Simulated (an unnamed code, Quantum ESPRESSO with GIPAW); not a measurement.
# Al4MgZnS8: NMR lines of the sites in substituted Al2ZnS4

The structure was built from a prototype and need not be the compound's stable phase.

Wanted: shieldings and quadrupolar couplings for each kind of site. The system is Al4MgZnS8, made from Al2ZnS4: 1 of 2 Zn replaced by Mg at random.

**1. Relaxing the model**

NMR parameters follow bond lengths and angles closely, so the start is relaxed by DFT first. Cell and atoms are free.

This step: DFT, PBE, plane-wave PAW, default files, scalar-relativistic, relaxation (unnamed code).

The input, input.yaml:

```yaml
crystal:
  lattice:
    - [0.0, 4.998111, 4.998111]
    - [4.998111, 0.0, 4.998111]
    - [4.998111, 4.998111, 0.0]
  atoms:
    - { symbol: Al, position: [0.12092, 0.625264, 0.125269] }
    - { symbol: Al, position: [0.130444, 0.124366, 0.626798] }
    - { symbol: Al, position: [0.621243, 0.130401, 0.124788] }
    - { symbol: Al, position: [0.126245, 0.115946, 0.131117] }
    - { symbol: Mg, position: [0.757644, 0.751111, 0.739851] }
    - { symbol: Zn, position: [0.50409, 0.501385, 0.505828] }
    - { symbol: S, position: [0.891096, 0.882699, 0.332232] }
    - { symbol: S, position: [0.350735, 0.931443, 0.360417] }
    - { symbol: S, position: [0.890386, 0.888206, 0.897614] }
    - { symbol: S, position: [0.92643, 0.363514, 0.35908] }
    - { symbol: S, position: [0.895075, 0.329265, 0.886089] }
    - { symbol: S, position: [0.356585, 0.363509, 0.9148] }
    - { symbol: S, position: [0.329751, 0.8969, 0.890742] }
    - { symbol: S, position: [0.355863, 0.361607, 0.36534] }
kpoints:
  mp_grid: { grid: [2, 2, 2] }
scf:
  occupations: { method: fermi_dirac, width: 0.05 }
hamiltonian:
  xc: pbe
output:
  forces: true
  stress: true
relax:
  f_tol: 0.03
  max_steps: 100
  escape_saddle: false
  cell: { stress_tol: 0.3, fix: [] }
```

The run is started by

```bash
> dft run input.yaml --threads 4 --pin off --max-ram 8192MiB --backend cpu --events-out ev --progress --plain --runs-dir out
```

Numbers of over 12 decimals in the logs are rounded to 6 here.

Output:

```text
Engine: dft, aarch64-unknown-linux-gnu
Pseudopotentials: kind: paw
Pseudopotential: Al, paw, valence charge 3, recommended cutoff 420 eV (normal), Al.paw
Pseudopotential: Mg, paw, valence charge 10, recommended cutoff 420 eV (normal), Mg.paw
Pseudopotential: Zn, paw, valence charge 12, recommended cutoff 420 eV (normal), Zn.paw
Pseudopotential: S, paw, valence charge 6, recommended cutoff 420 eV (normal), S.paw
Functional definition: PBE
  parameter kappa = 0.804
  parameter beta = 0.066725
  exchange = pbe_x(kappa = kappa, mu = beta*pi^2/3)
  correlation = pbe_c(beta = beta)
Crystal: 14 atoms, lattice volume = 249.717 Å³
Basis set: ecut = 420 eV, 4909 PW (Γ), exchange–correlation on 96×96×96 points (8 copies of the dense FFT grid, shifted against one another)
Bands: 55, of which v1, the nominal top of the filled ones, is band 41 counted from 1 (40 counted from 0)
Symmetry: 1 space group operations
Space group: P1 (ITA 1), of the structure as read, at distance tolerance 6.3e-5 Å
k-points: 8
Non-local potential: Al, projectors of the file, l = 0: 2, l = 1: 2, l = 2: 1
Non-local potential: Mg, projectors of the file, l = 0: 3, l = 1: 2, l = 2: 1
Non-local potential: Zn, projectors of the file, l = 0: 2, l = 1: 2, l = 2: 3, l = 3: 1
Non-local potential: S, projectors of the file, l = 0: 2, l = 1: 2, l = 2: 2
PAW form: soft (Blöchl's): semilocal exchange-correlation on the pseudo side does not see the compensation charge
PAW one-centre angular grid: Al, 110 points (default); XC on 64 Gauss nodes
PAW one-centre angular grid: Mg, 110 points (default); XC on 64 Gauss nodes
PAW one-centre angular grid: Zn, 590 points (default); XC on 64 Gauss nodes
PAW one-centre angular grid: S, 110 points (default); XC on 64 Gauss nodes
Initial density: superposition of atomic densities (neutral atoms: chi_scale 0, normalization atom), corrected by the library's trained network
Initial wavefunctions: pseudopotential atomic-orbital guess
Functional: x = pbe(κ = 0.804, μ = 0.219515), c = pbe(β = 0.066725)
SCF iter   1: F=—  HF=-14623.379545 eV  |F-HF|=—  |Δ(HF+E_count)|=         —  Δρ=1.17e-3  dr2=4.13e-3  ethr=1.77e-3  ⟨swp⟩=10.4  Hψ=2479  notcnv=0  defer=3
preconditioner: auto → Resta (q_TF=auto, 2.266 Å⁻¹)  ε∞=4.7  [insulator: Δε(μ)=2.254 eV  Ē_g=10.555 eV  σ=0.050 eV  W_gap=1.00  n_scr=58 (ndim 8)  ℏωp=20.2 eV  f_vac=0.001  D(μ)=0.00/eV (n_scr^D=0)  ε∞_Penn≈4.7]
SCF iter   2: F=—  HF=-14623.374590 eV  |F-HF|=—  |Δ(HF+E_count)|=   4.96e-3  Δρ=5.98e-4  dr2=9.33e-4  ethr=5.03e-6  ⟨swp⟩=2.0  Hψ=832  notcnv=0  defer=15
SCF iter   3: F=—  HF=-14623.375095 eV  |F-HF|=—  |Δ(HF+E_count)|=   5.04e-4  Δρ=2.62e-4  dr2=1.76e-4  ethr=1.14e-6  ⟨swp⟩=2.0  Hψ=711  notcnv=0  defer=15
SCF iter   4: F=—  HF=-14623.375245 eV  |F-HF|=—  |Δ(HF+E_count)|=   1.51e-4  Δρ=1.43e-4  dr2=4.28e-5  ethr=2.14e-7  ⟨swp⟩=2.0  Hψ=615  notcnv=0  defer=15
SCF iter   5: F=—  HF=-14623.375192 eV  |F-HF|=—  |Δ(HF+E_count)|=   5.28e-5  Δρ=4.91e-5  dr2=7.77e-6  ethr=5.22e-8  ⟨swp⟩=2.2  Hψ=625  notcnv=0  defer=15
SCF iter   6: F=—  HF=-14623.375203 eV  |F-HF|=—  |Δ(HF+E_count)|=   1.02e-5  Δρ=1.47e-5  dr2=7.70e-7  ethr=9.47e-9  ⟨swp⟩=2.0  Hψ=656  notcnv=0  defer=15
SCF iter   7: F=-14623.375204 eV  HF=-14623.375204 eV  |F-HF|=4.94e-8  |Δ(HF+E_count)|=   1.55e-6  Δρ=4.51e-6  dr2=4.40e-8  ethr=1.22e-10  ⟨swp⟩=3.0  Hψ=1730  notcnv=0
SCF 1 converged in 7 iterations: F = -14623.375204 eV  dr2 = 4.40e-8
[...]
relax step   1: F+E_penalty+E_count = -14623.37520414 eV  Δ(F+E_penalty+E_count) = +0.000e0 eV  max|allowed force component| = 1.768e0 eV/Å  Δτ_max = 0.0000 Å  P = +7.899 GPa  Ω = 249.717 Å³  (7 SCF iters, dr2 threshold 1.00e-7 eV, accepted)
[...]
relax step   2: F+E_penalty+E_count = -14624.35390113 eV  Δ(F+E_penalty+E_count) = -9.787e-1 eV  max|allowed force component| = 3.815e-1 eV/Å  Δτ_max = 0.1248 Å  P = +2.008 GPa  Ω = 258.232 Å³  energy of the carried Pulay correction = -1.343e-3 eV  (7 SCF iters, dr2 threshold 1.40e-6 eV, accepted)
[...]
relax step   4: F+E_penalty+E_count = -14624.41831934 eV  Δ(F+E_penalty+E_count) = -8.301e-3 eV  max|allowed force component| = 7.760e-2 eV/Å  Δτ_max = 0.0421 Å  P = +0.115 GPa  Ω = 263.598 Å³  energy of the carried Pulay correction = -2.167e-3 eV  (6 SCF iters, dr2 threshold 1.40e-6 eV, accepted)
[...]
relax step   6: F+E_penalty+E_count = -14624.43307428 eV  Δ(F+E_penalty+E_count) = -2.568e-3 eV  max|allowed force component| = 2.023e-2 eV/Å  Δτ_max = 0.0000 Å  P = +0.032 GPa  Ω = 264.026 Å³  stress off target by 1.35e-1 GPa  SCF on the basis re-selected at this cell (its energy is not comparable with the rows above)  (5 SCF iters)
basis re-selected at this cell: Δ(F+E_penalty+E_count) = -2.568e-3 eV, ΔP = +0.013 GPa vs the last step (what re-selecting the basis moved, of the pressure what is left beyond the Pulay correction that the steps carried, after the strain that the cell walked since its last selection, with what the two solves' SCF thresholds leave and, on support functions, any second-order correction that the steps lacked; it is no measure of the basis error at this ecutwfc). The dense FFT grid was sized anew with the basis: this SCF ran on 50×50×50 points, the steps before it on 48×48×48, so part of this shift can come from that change (see relax.cell in the input reference). [rest of the remark cut]
SCF converged after 5 iterations
Free energy (F): -14624.433074 eV
Harris-Foulkes:  -14624.433074 eV  (|F-HF|=1.82e-8)
Internal energy: -14624.433074 eV  (E = F + TS)
E sigma→0 (E₀):  -14624.433074 eV
Fermi energy:    6.652692 eV
--- Per-component energies (eV) ---
  E_band       = -314.820529
  E_kinetic    = 1169.640159
  E_local      = -4832.699043  (includes V_loc(G=0)·N_el)
  E_nonlocal   = 972.677722
  E_hartree    = 1884.677780
  E_xc         = -1108.838014
  E_vxc        = -914.163229  (∫ρ·V_xc dr)
  E_paw        = -8792.114614  (= ΣΔE_a)
  E_vpaw       = -479.632536  (= ΣTr[D̂ρ^β])
  E_aug_tail   = -0.000356  (compensation charges beyond the density's cutoff)
  E_ewald      = -3917.776709
  E_smearing   = -0.000000  (= −TS)
  E_closure    = -0.000000  (closes the sum)
  Σ components = -14624.433074   (vs F -14624.433074, Δ=0.00e0)
--- Forces (eV/Å), atoms counted from 1 ---
  atom   1  Al     0.00044327     0.00556155    -0.00099746
  atom   2  Al    -0.00723780    -0.00341357    -0.00264536
  atom   3  Al    -0.00317150     0.00124668    -0.01029335
  atom   4  Al     0.00170328     0.00927471     0.00044352
  atom   5  Mg     0.00296639    -0.00174222    -0.00316697
  atom   6  Zn    -0.00284653    -0.00572515     0.00314990
  atom   7  S      0.00439644     0.02022675    -0.00803280
  atom   8  S     -0.00069895    -0.00587707    -0.01125956
  atom   9  S     -0.00860347     0.00252498    -0.01383535
  atom  10  S      0.00605956    -0.00496052     0.00689362
  atom  11  S      0.00580570    -0.01231748     0.00610185
  atom  12  S     -0.00847673    -0.01380257     0.01833968
  atom  13  S      0.00131545     0.00734092     0.00904406
  atom  14  S      0.00833852     0.00166222     0.00626092
  max |Σ_I F_I| component: 6.37e-6 eV/Å
--- Stress (GPa, compression-positive) ---
       -0.049994       0.046975      -0.024573
        0.046975       0.026608      -0.030246
       -0.024573      -0.030246       0.118324
  P = ⅓ Tr σ = 0.0316 GPa (0.316 kbar)
--- Relaxed structure (5 steps of the walk, 5 accepted, 1 SCFs on fresh bases) ---
  F+E_penalty+E_count = -14624.43307428 eV   max|allowed force component| = 2.023e-2 eV/Å   (the final SCF, on the basis selected at the relaxed cell)
  cell:  # Å, volume = 264.0261 Å³
    - [-0.000702799, 5.093530, 5.083998]
    - [5.101028, -0.000564205, 5.083859]
    - [5.098439, 5.090802, 0.0020249]
  atoms:
    - { symbol: Al, position: [0.124379, 0.627896, 0.125136] }
    - { symbol: Al, position: [0.125217, 0.125685, 0.627278] }
    - { symbol: Al, position: [0.627157, 0.126013, 0.124919] }
    - { symbol: Al, position: [0.125019, 0.125166, 0.125232] }
    - { symbol: Mg, position: [0.750602, 0.751140, 0.750655] }
    - { symbol: Zn, position: [0.500408, 0.500930, 0.501169] }
    - { symbol: S, position: [0.887102, 0.887893, 0.339616] }
    - { symbol: S, position: [0.365339, 0.906487, 0.365874] }
    - { symbol: S, position: [0.886940, 0.888633, 0.887652] }
    - { symbol: S, position: [0.905885, 0.365205, 0.365782] }
    - { symbol: S, position: [0.888174, 0.340299, 0.887211] }
    - { symbol: S, position: [0.365019, 0.366023, 0.906712] }
    - { symbol: S, position: [0.339672, 0.888126, 0.887619] }
    - { symbol: S, position: [0.365594, 0.366120, 0.365108] }
```

Run time: 7.8 s. Hardware: 4 threads of Arm Neoverse V2, shared host; peak memory 0.73 GiB; 29 s of CPU time.

Relaxation path:

```
step  energy less that of the first step (eV)  largest force component (eV/Å)  pressure (GPa)  volume (Å³)
   1                                   0.0000                          1.7683            7.90       249.72
   2                                  -0.9787                          0.3815            2.01       258.23
   3                                  -1.0348                          0.2090            0.44       262.63
   4                                  -1.0431                          0.0776            0.12       263.60
   5                                  -1.0553                          0.0203            0.02       264.03
  6*                                  -1.0579                          0.0202            0.03       264.03
```

Relaxation steps marked * repeat the geometry before them on a plane-wave basis chosen anew for their cell, so energy and pressure can jump there.

```
     cell as run  before  after  change
           a (Å)   7.068  7.197  +1.8 %
           b (Å)   7.068  7.202  +1.9 %
           c (Å)   7.068  7.205  +1.9 %
           α (°)   60.00  59.91  -0.2 %
           β (°)   60.00  59.99  -0.0 %
           γ (°)   60.00  60.09  +0.2 %
volume (Å³/atom)   17.84  18.86  +5.7 %
```

The atoms that moved most (Å, as changes of fractional coordinates times the final cell):

```
atom      dx      dy      dz  length
  S8  -0.099   0.102  -0.053   0.152
 S10   0.043  -0.071  -0.096   0.126
 S14   0.022   0.048   0.072   0.090
  S9  -0.049  -0.068  -0.015   0.085
 S11   0.062  -0.029   0.021   0.072
 S13  -0.061   0.035   0.006   0.070
 Mg5   0.055   0.019  -0.036   0.068
  S7   0.064   0.017   0.006   0.067
```

The relaxed structure:

```
Al Mg Zn S
1.0
    -0.00070    5.09353    5.08400
     5.10103   -0.00056    5.08386
     5.09844    5.09080    0.00202
Al Mg Zn S
4 1 1 8
Direct
  0.12438 0.62790 0.12514
  0.12522 0.12569 0.62728
  0.62716 0.12601 0.12492
  0.12502 0.12517 0.12523
  0.75060 0.75114 0.75065
  0.50041 0.50093 0.50117
  0.88710 0.88789 0.33962
  0.36534 0.90649 0.36587
  0.88694 0.88863 0.88765
  0.90589 0.36521 0.36578
  0.88817 0.34030 0.88721
  0.36502 0.36602 0.90671
  0.33967 0.88813 0.88762
  0.36559 0.36612 0.36511
```

**2. Field gradients**

Quadrupolar couplings follow from the ground-state density, with its shape near the nuclei restored by PAW, so they come from a single point.

This step: DFT, PBE, plane waves, default PAW files, scalar-relativistic, field gradients, on the relaxed atoms.

The input, input.yaml:

```yaml
crystal:
  lattice:
    - [-0.0007028, 5.09353001, 5.0839979]
    - [5.10102843, -0.0005642, 5.08385931]
    - [5.09843933, 5.09080232, 0.0020249]
  atoms:
    - { symbol: Al, position: [0.12437872, 0.62789618, 0.12513633] }
    - { symbol: Al, position: [0.12521694, 0.1256852, 0.62727787] }
[... 6 atom lines left out ...]
    - { symbol: S, position: [0.88694015, 0.88863307, 0.8876519] }
    - { symbol: S, position: [0.9058854, 0.3652054, 0.3657822] }
    - { symbol: S, position: [0.88817366, 0.34029935, 0.88721149] }
    - { symbol: S, position: [0.36501897, 0.36602309, 0.90671168] }
    - { symbol: S, position: [0.3396716, 0.88812577, 0.88761931] }
    - { symbol: S, position: [0.3655942, 0.36611997, 0.36510809] }
kpoints:
  mp_grid: { grid: [3, 3, 3] }
scf:
  occupations: { method: fixed }
hamiltonian:
  xc: pbe
  pseudopotentials: { kind: paw, frozen_core: stored }
output:
  forces: true
  stress: true
  efg:
    quadrupole_moments_barn: { Al: 0.1466, Mg: 0.1994, Zn: 0.122, S: -0.0694 }
```

The run is started by

```bash
> dft run input.yaml --threads 2 --pin off --max-ram 5120MiB --backend cpu --events-out ev --progress --plain --runs-dir out
```

Output:

```text
[... set-up, SCF cycles and energies left out ...]
--- PAW observables at the nuclei: V_zz in 10²¹ V/m², potentials from the cell's mean, atoms counted from 1 ---
  atom   1  Al V_zz =    -0.347521   η = 0.1629   by run symmetry: allowed   C_q = -1.2319 MHz
            electrostatic potential = -1226.344612 V   contact ρ = none
  atom   2  Al V_zz =    -0.343771   η = 0.1961   by run symmetry: allowed   C_q = -1.2186 MHz
            electrostatic potential = -1226.352828 V   contact ρ = none
  atom   3  Al V_zz =    -0.347264   η = 0.1577   by run symmetry: allowed   C_q = -1.2310 MHz
            electrostatic potential = -1226.350553 V   contact ρ = none
  atom   4  Al V_zz =    -0.348212   η = 0.1789   by run symmetry: allowed   C_q = -1.2343 MHz
            electrostatic potential = -1226.348118 V   contact ρ = none
  atom   5  Mg V_zz =    +0.026454   η = 0.8178   by run symmetry: allowed   C_q = +0.1275 MHz
            electrostatic potential = -1101.313571 V   contact ρ = none
  atom   6  Zn V_zz =    +0.069583   η = 0.8108   by run symmetry: allowed   C_q = +0.2053 MHz
            electrostatic potential = -3940.841145 V   contact ρ = none
  atom   7  S  V_zz =    -1.605842   η = 0.0110   by run symmetry: allowed   C_q = +2.6947 MHz
            electrostatic potential = -1633.101451 V   contact ρ = none
  atom   8  S  V_zz =    +3.019218   η = 0.0216   by run symmetry: allowed   C_q = -5.0665 MHz
            electrostatic potential = -1632.779691 V   contact ρ = none
  atom   9  S  V_zz =    -1.574567   η = 0.0414   by run symmetry: allowed   C_q = +2.6423 MHz
            electrostatic potential = -1633.103938 V   contact ρ = none
  atom  10  S  V_zz =    +3.007168   η = 0.0238   by run symmetry: allowed   C_q = -5.0463 MHz
            electrostatic potential = -1632.776769 V   contact ρ = none
  atom  11  S  V_zz =    -1.568926   η = 0.0354   by run symmetry: allowed   C_q = +2.6328 MHz
            electrostatic potential = -1633.101810 V   contact ρ = none
  atom  12  S  V_zz =    +2.963576   η = 0.0065   by run symmetry: allowed   C_q = -4.9731 MHz
            electrostatic potential = -1632.772461 V   contact ρ = none
  atom  13  S  V_zz =    -1.560743   η = 0.0214   by run symmetry: allowed   C_q = +2.6191 MHz
            electrostatic potential = -1633.102986 V   contact ρ = none
  atom  14  S  V_zz =    +2.991841   η = 0.0136   by run symmetry: allowed   C_q = -5.0206 MHz
            electrostatic potential = -1632.776427 V   contact ρ = none
```

The job ended after 10 s (2 threads of Intel Xeon at 2.30GHz, shared host; peak memory 0.58 GiB; 15 s of CPU time).

The largest coupling is 5.1 MHz, on S8 (S bound to Al3Zn).

(Continued in part 2 of 2.)

[Banner, clock, file and message-heading lines were taken out of the pw.x and gipaw.x logs.]

[Logs are printed without paths, hosts, clocks, repeated set-up lines and the standing remarks that a program may print on its own settings, such as how far it seeks lower states.]

[Hosts, paths, dates, database ids (printed as entryN), source tags and the programs' standing remarks are cut or masked in the printed files.]

[Where a shifted k mesh is named, it is that of the shielding runs; field gradients and relaxations by the unnamed code can have run on the unshifted mesh.]

[This study's Quantum ESPRESSO runs used a patched development version (8.0dev).]
